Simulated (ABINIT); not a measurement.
# How the form of the self-energy moves the gap of Ag3SI (R3)

Aim: compare treatments of exchange, screening and correlation for the gap of Ag3SI (R3).

Calculated with ABINIT 10.8.3; LDA and many-body steps on it, plane waves.

This is a report of a sequence of runs, with most program output left out.

### Step 1. Set-up

It takes space group R3 (No. 146, trigonal). The conventional cell has a = 6.883 Å, b = 6.883 Å, c = 8.430 Å, α = 90.00°, β = 90.00°, γ = 120.00°. Nearest to Ag lie 2 S at 2.52 to 2.54 Å and 4 Ag at 3.01 to 3.11 Å and 2 I at 3.02 to 3.16 Å. Nearest to S lie 6 Ag at 2.52 to 2.54 Å. Nearest to I lie 6 Ag at 3.02 to 3.16 Å. Farther neighbours and most contacts between anions are not listed.

The cell and positions come from the Crystallography Open Database and are kept as given unless a step says otherwise. Spin-orbit coupling is left out unless a step names it.

### Step 2. Empty states on the mesh, 2×2×2 mesh, 415 bands

This step: ABINIT 10.8.3; DFT, LDA, plane waves, norm-conserving pseudopotentials.

The sums over transitions need many empty states on a uniform mesh; this step solves for them.

run.abi reads:

```
acell 3*1.0 Angstrom
rprim 
  3.441686693909 1.987058739195 2.810125418200
  -3.441686693909 1.987058739195 2.810125418200
  0.000000000000 -3.974117478390 2.810125418200
ntypat 3
znucl 47 16 53
natom 5
typat 1 1 1 2 3
xred 
  0.530000000000 0.889500000000 0.017500000000
  0.017500000000 0.530000000000 0.889500000000
  0.889500000000 0.017500000000 0.530000000000
  0.031900000000 0.031900000000 0.031900000000
  0.500000000000 0.500000000000 0.500000000000
pp_dirpath "pseudos"
pseudos "Ag.upf, S.upf, I.upf"
ecut 39
ngkpt 2 2 2
nshiftk 1
shiftk 0 0 0
kptopt 1
chksymbreak 0
iscf -2
irdden 1
istwfk *1
nband 415
nbdbuf 36
tolwfr 1e-09
nstep 60
prtvol 0
indata_prefix "in"
outdata_prefix "out"
tmpdata_prefix "tmp"
```

On the command line:

```
$ OMP_NUM_THREADS=1 mpirun -n 4 abinit run.abi > log
```

Elapsed: 4 min, on 4 MPI ranks of Arm Neoverse V2, shared host; peak memory 0.66 GiB.

This step gave:

| Item | Value |
| --- | --- |
| gap | 0.5200 eV |
| k of the valence top | 0.5, 0.5, 0 |
| k of the conduction bottom | 0, 0, 0 |
| least direct gap | 0.9086 eV |
| k points computed | 4 |
| lowest point of the top converged band, above the valence top | 110.8257 eV |

On this mesh the gap is 0.520 eV.

The density comes from a self-consistent run that is not shown.

### Step 3. Screening, 2×2×2 mesh, 175 bands, screening to 141.5 eV

The RPA dielectric matrix is built and inverted for each q.

This step: RPA screening on LDA, plane waves, norm-conserving pseudopotentials.

Edit run.abi of step 2 so:

```diff
@@ -23,10 +23,11 @@
 chksymbreak 0
-iscf -2
-irdden 1
 istwfk *1
-nband 415
-nbdbuf 36
-tolwfr 1e-09
-nstep 60
-prtvol 0
+occopt 1
+irdwfk 1
+optdriver 3
+nband 175
+ecuteps 5.2
+inclvkb 2
+awtr 1
+symchi 1
 indata_prefix "in"
```

Run time: 63 s. Hardware: 4 MPI ranks; peak memory 1.4 GiB.

This step gave:

| Property | Result |
| --- | --- |
| ε∞ with local fields, on this mesh, along the program's q direction | 27.31 |
| the same without local fields | 29.58 |
| plasma frequency | 28.93 eV |
| plane waves in the screening matrix | 461 |

Local fields lower ε∞ by 8 %. On a Γ-centred mesh this coarse the value itself is usually too large, while a short band sum pulls it down.

### Step 4. G0W0, Godby-Needs plasmon pole

The self-energy is evaluated for the states that the input lists, and the levels follow from it, in one-shot runs by the linearised quasiparticle equation.

This step: G0W0 on LDA, plane waves, norm-conserving pseudopotentials.

Edit run.abi of step 3 so:

```diff
@@ -26,8 +26,17 @@
 irdwfk 1
-optdriver 3
+optdriver 4
 nband 175
+gwcalctyp 0
+ecutsigx 39
+symsigma 1
+nkptgw 2
+kptgw 
+  0.5000000000 0.5000000000 0.0000000000
+  0.0000000000 0.0000000000 0.0000000000
+bdgw 
+  34 37
+  34 38
 ecuteps 5.2
-inclvkb 2
-awtr 1
-symchi 1
+irdscr 1
+ppmodel 1
 indata_prefix "in"
```

It took 24 s on 4 MPI ranks; peak memory 1.2 GiB.

This step gave:

| Quantity | Value |
| --- | --- |
| G0W0 gap on the points computed | 1.166 eV |
| starting gap on the mesh | 0.5200 eV |
| k of the valence top | 0.5, 0.5, 0 |
| k of the conduction bottom | 0, 0, 0 |
| Z at the valence top | 0.789 |
| Z at the conduction bottom | 0.796 |
| least direct G0W0 gap on the computed points | 1.607 eV |

The gap on the mesh goes from 0.52 eV to 1.17 eV, a correction of +0.65 eV.

### Step 5. G0W0, von der Linden-Horsch plasmon pole

Edit run.abi of step 4 so:

```diff
@@ -40,3 +40,3 @@
 irdscr 1
-ppmodel 1
+ppmodel 3
 indata_prefix "in"
```

Run time: 12 s. Hardware: 4 MPI ranks; peak memory 1 GiB; 48 s of CPU time.

Numbers from this step:

* G0W0 gap on the points computed: 1.146 eV
* starting gap on the mesh: 0.5200 eV
* k of the valence top: 0.5, 0.5, 0
* k of the conduction bottom: 0, 0, 0
* Z at the valence top: 0.854
* Z at the conduction bottom: 0.858
* least direct G0W0 gap on the computed points: 1.593 eV

Against G0W0 in ABINIT (2×2×2 mesh, 175 bands, screening to 141.5 eV, Godby-Needs plasmon pole), the gap moves by −0.020 eV.

### Step 6. G0W0, Engel-Farid plasmon pole

Edit run.abi of step 5 so:

```diff
@@ -40,3 +40,3 @@
 irdscr 1
-ppmodel 3
+ppmodel 4
 indata_prefix "in"
```

Run time: 12 s. Hardware: 4 MPI ranks; peak memory 1 GiB; 46 s of CPU time.

This step gave:

- G0W0 gap on the points computed: 1.109 eV
- starting gap on the mesh: 0.5200 eV
- k of the valence top: 0.5, 0.5, 0
- k of the conduction bottom: 0, 0, 0
- least direct G0W0 gap on the computed points: 1.558 eV

Against G0W0 in ABINIT (2×2×2 mesh, 175 bands, screening to 141.5 eV, Godby-Needs plasmon pole), the gap moves by −0.057 eV.

### Step 7. One-shot Hartree-Fock

This step: one-shot Hartree-Fock on LDA, plane waves, norm-conserving pseudopotentials.

Edit run.abi of step 6 so:

```diff
@@ -27,4 +27,4 @@
 optdriver 4
-nband 175
-gwcalctyp 0
+nband 39
+gwcalctyp 5
 ecutsigx 39
@@ -38,5 +38,4 @@
   34 38
-ecuteps 5.2
-irdscr 1
-ppmodel 4
+ixc_sigma 40
+fftgw 31
 indata_prefix "in"
```

It took 4.2 s on 4 MPI ranks; peak memory 0.79 GiB.

Numbers from this step:

| Quantity | Value |
| --- | --- |
| quasiparticle gap on the points computed | 6.988 eV |
| starting gap on the mesh | 0.5200 eV |
| k of the valence top | 0.5, 0.5, 0 |
| k of the conduction bottom | 0, 0, 0 |
| least direct quasiparticle gap on the computed points | 7.869 eV |

Against G0W0 in ABINIT (2×2×2 mesh, 175 bands, screening to 141.5 eV, Godby-Needs plasmon pole), the gap moves by +5.822 eV.

### Step 8. Side by side

Times are wall times on 4 MPI ranks of Arm Neoverse V2, shared host, good to a factor of about two. A run's time includes the screening step that it read.

```
                                     run   mesh  bands  screening cutoff (eV)  DFT gap (eV)  gap on the mesh (eV)  direct (eV)  ε∞ used   time
          G0W0, Godby-Needs plasmon pole  2×2×2    175                  141.5         0.520                 1.166        1.607    27.31   86 s
G0W0, von der Linden-Horsch plasmon pole  2×2×2    175                  141.5         0.520                 1.146        1.593    27.31   75 s
          G0W0, Engel-Farid plasmon pole  2×2×2    175                  141.5         0.520                 1.109        1.558    27.31   74 s
                   one-shot Hartree-Fock  2×2×2      -                      -         0.520                 6.988        7.869        -  4.2 s
```

### Step 9. Outcome

- G0W0, Godby-Needs plasmon pole: 1.166 eV
- G0W0, von der Linden-Horsch plasmon pole: 1.146 eV
- G0W0, Engel-Farid plasmon pole: 1.109 eV
- one-shot Hartree-Fock: 6.988 eV
- known limits: not at the basis limit; mesh may overstate the screening; d shell near the gap, gap tends to lie low; no spin-orbit coupling; coarse k mesh

G0W0, von der Linden-Horsch plasmon pole: −0.020 eV against G0W0, Godby-Needs plasmon pole. G0W0, Engel-Farid plasmon pole: −0.057 eV against G0W0, Godby-Needs plasmon pole. One-shot Hartree-Fock: +5.822 eV against G0W0, Godby-Needs plasmon pole. Bare exchange alone opens the gap to 6.99 eV; against G0W0, correlation takes back 5.82 eV. Bands and cutoff are finite, so the gap is not at the basis limit. The miss can reach some tenths of an eV and take either sign; the mesh is an error of its own. In the G0W0 runs levels were corrected at 2 k points alone, so a gap called «on the mesh» is the least over those, and an edge elsewhere would be missed. The 2×2×2 mesh is coarse for this cell, which bears on the long-range parts of exchange and screening. For the LDA start: The RPA ε∞ on this mesh reaches over 25; with a narrow direct gap a coarse mesh can overstate it, and the correction is then too small. A d shell, filled or nearly so, lies near the gap. One-shot GW converges very slowly in bands there, not always from below, and on a semilocal start the gap tends to come out low; starts rich in exact exchange can overshoot instead. The many-body steps are scalar-relativistic: spin-orbit coupling is not in them.

[Paths, hosts, dates, memory and timing lines, banners, echoed tables and standing remarks are left out of the program output.]

[Logs are printed without paths, hosts, clocks, repeated set-up lines and the standing remarks that a program may print on its own settings, such as how far it seeks lower states.]

[Runs of the session that timed out or met a known fault of the program may be left out.]

[Hosts, paths, dates, database ids (printed as entryN), source tags and the programs' standing remarks are cut or masked in the printed files.]

[G0W0 gaps are taken among the corrected bands and points alone; a level outside them can change the order at an edge.]

[Where the unnamed code stands beside ABINIT at settings called matched, ABINIT's density can come from a denser mesh and the files from another edition; pairs whose starting gaps differed by over 0.03 eV were left out, so agreement reads better than it is.]
